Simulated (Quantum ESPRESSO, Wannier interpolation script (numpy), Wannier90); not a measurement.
# Strain and the Hall conductivities of Te2Pt, part 2 of 2

Aim: follow the Hall conductivities of Te2Pt as the cell is strained.

Quantum ESPRESSO and Wannier90; PBE, plane waves, spinors with spin–orbit coupling; Wannier interpolation.

So far. Step 2 (Self-consistent run, Quantum ESPRESSO): The run, held to time reversal, converged; its Fermi energy lies at 14.51 eV on this program's zero. Step 7 (SCF on spinors, Quantum ESPRESSO): The run, held to time reversal, converged; its Fermi energy lies at 14.50 eV on this program's zero.

The database entry behind the starting cell differs from later determinations by our own check (about 0.4 % short, ideal inner coordinate), so it need not match the best structure at ambient conditions.

### Step 8. Wannier90

Level of this step: PBE plane-wave DFT on spinors with spin-orbit coupling, PseudoDojo norm-conserving fully relativistic potentials; Wannier functions (Wannier90).

Wannier90 is run for this member, with no localisation steps.

w.win

```
num_wann = 28
num_bands = 44
exclude_bands = 1-28
dis_win_max = 24.3
dis_froz_max = 17.5
dis_num_iter = 100
dis_conv_tol = 1e-7
dis_mix_ratio = 0.8
num_iter = 0
conv_tol = 1e-6
conv_window = 4
num_print_cycles = 50
guiding_centres = true
spinors = true
spn_formatted = true
write_u_matrices = true
begin projections
f=0.333333,0.666667,0.250000:s;p
f=0.666667,0.333333,0.750000:s;p
f=0.000000,0.000000,0.000000:s;d
end projections
begin unit_cell_cart
ang
 4.07153812 0.00000000 0.00000000
 -2.03576906 3.52605545 0.00000000
 0.00000000 0.00000000 5.04497000
end unit_cell_cart
begin atoms_frac
Te 0.33333333 0.66666667 0.25000000
Te 0.66666667 0.33333333 0.75000000
Pt 0.00000000 0.00000000 0.00000000
end atoms_frac
mp_grid = 4 4 3
begin kpoints
 0.0000000000 0.0000000000 0.0000000000
 0.0000000000 0.0000000000 0.3333333333
 0.0000000000 0.0000000000 0.6666666667
 ... (the rest of the uniform mesh)
end kpoints
```

Launch:

```bash
> OMP_NUM_THREADS=1 mpirun -n 8 wannier90.x w > wannier90.out
```

The log of the run:

```text
[excerpt: banners, tables of k-points and intermediate centres left out]
                                    SYSTEM
                                    ------
                              Lattice Vectors (Ang)
                    a_1     4.071538   0.000000   0.000000
                    a_2    -2.035769   3.526055   0.000000
                    a_3     0.000000   0.000000   5.044970
                   Unit Cell Volume:      72.42796  (Ang^3)
                        Reciprocal-Space Vectors (Ang^-1)
                    b_1     1.543197   0.890965  -0.000000
[...]
 All done: wannier90 exiting
```

Numbers from this step:

```
gauge-invariant spread : 40.42 Å²
diagonal spread        : 2.522 Å²
off-diagonal spread    : 18.53 Å²
total spread           : 61.47 Å²
```

Interpolated by postw90 (geninterp) along a path through the zone, the model misses the run's bands near the Fermi energy by 84 meV r.m.s. (335 meV at most).

### Step 9. Interpolation on dense meshes

The same sums are made on Wannier90's model.

berry.in

```
seed = w
model = wannier90
reduce_mesh = true
fermi_energy = 14.49772
temperature = 300
threads = 8
electrons = 22
meshes = 28 28 21  60 60 45  88 88 66
outer_window = -0.1 24.3
frozen_window = -0.1 17.5
broadening = 0.1
```

Launch:

```bash
> python berry.py berry.in
```

The log of the run:

```text
Wannier interpolation of Berry-phase quantities

 bands 44, functions 28, k-points 48 (4 4 3), neighbours 8
 states in the outer window: 34 to 42; frozen: 26 to 28
 subspace: Omega_I = 40.4230 A^2 [...]; least singular value of the projections 5.09e-11; [...]; share on the trial orbitals 0.9576
 total spread 61.4734 A^2
   n      centre (A)                     spread (A^2)
   1   -0.0001    2.3512    1.2465     1.6762
   2   -0.0004    2.3511    1.2461     1.6775
   3   -0.0002    2.3515    1.2145     2.7642
   4   -0.0006    2.3513    1.2134     2.7639
   5   -0.0002    2.3317    1.2466     2.7375
   6   -0.0001    2.3317    1.2466     2.7375
[...]
sums are averaged over 24 operations of the point group (12 with time reversal)
 Fermi level of the model for 22 electrons at 300 K: 14.5466 eV (+49 meV from the typed one)
 model ready after 3 s

 anomalous Hall conductivity at the Fermi level (S/cm)
   mesh            T = 0: yz          zx          xy    |  T: yz          zx          xy       seconds   points summed
   28   28   21          0.0         0.0         0.0  |         0.0         0.0         0.0       3.7     16464
   60   60   45          0.0         0.0         0.0  |         0.0         0.0         0.0       3.6     16752
   88   88   66          0.0         0.0         0.0  |         0.0         0.0         0.0      10.4     49152
 mesh 28 28 21: spin Hall z:xy x:yz y:zx      60.0      37.1      85.4; orbital    -822.5    -419.8     683.6; Nernst   0.000   0.000   0.000
 mesh 60 60 45: spin Hall z:xy x:yz y:zx      49.4      70.9      91.0; orbital    -832.3    -424.5     681.8; Nernst   0.000   0.000   0.000
 mesh 88 88 66: spin Hall z:xy x:yz y:zx      54.2      71.8      92.8; orbital    -830.7    -420.6     683.0; Nernst   0.000   0.000   0.000
 largest part removed by the averaging on the shifted mesh 28 28 21 (noise of model and mesh): ahc 3, shc 37, ohc 22

 at the Fermi level, T = 300 K: states below 22.000, density of states 1.277 /eV a cell
[...]
plasma energies xx yy zz (eV):    4.950    4.950    4.388
[...]
spin Hall conductivity ((hbar/e) S/cm); rows current, columns field
   x         0.1        0.0        0.0
             0.0       -0.1       71.8
             0.0      -92.8        0.0
   y         0.0       -0.1      -71.8
            -0.1        0.0        0.0
            92.8        0.0        0.0
   z         0.0       54.2        0.0
           -54.2        0.0        0.0
             0.0        0.0        0.0
 orbital (atom-centred) Hall conductivity ((hbar/e) S/cm); rows current, columns field
   x       -72.0        0.0        0.0
             0.0       72.0     -420.6
             0.0     -683.0        0.0
   y         0.0       72.0      420.6
            72.0        0.0        0.0
           683.0        0.0        0.0
   z         0.0     -830.7        0.0
           830.7        0.0        0.0
             0.0        0.0        0.0
[...]
done after 20 s
```

It took 21 s on 8 threads; peak memory 0.23 GiB; 2.5 min of CPU time.

The model misses the run's bands near the Fermi energy by more than 50 meV r.m.s. or 400 meV, so its sums are not taken as properties.

Numbers from this step:

| Quantity | Value |
| --- | --- |
| least singular value of the projections | 5.09e-11 |
| miss along the path near the Fermi energy, r.m.s. | 0.0843 eV |
| miss along the path near the Fermi energy, largest | 0.3351 eV |

### Step 10. Outcome

```json
{
 "comparison": "none obtained"
}
```

**Reading.** Fewer than two runs gave values that stand (unstrained: the model missed its limits, axial strain -0.030: the model missed its limits, axial strain -0.010: the model missed its limits, axial strain +0.020: the model missed its limits and axial strain +0.040: the model missed its limits), so the series gives no comparison.

[Logs and program files are shortened in this print: banners, set-up blocks, solver, clock and traceback lines can be left out without a mark of their own.]

[Logs are printed without paths, hosts, clocks, repeated set-up lines and the standing remarks that a program may print on its own settings, such as how far it seeks lower states.]

[Hosts, paths, dates, database ids (printed as entryN), source tags and the programs' standing remarks are cut or masked in the printed files.]

[Where a cell is said to come from a database of computed structures, the database is the Materials Project.]

[Lattice constants of own cells that a recipe calls measured were typed without a cited source.]

[This study's Quantum ESPRESSO runs used version 7.5.]
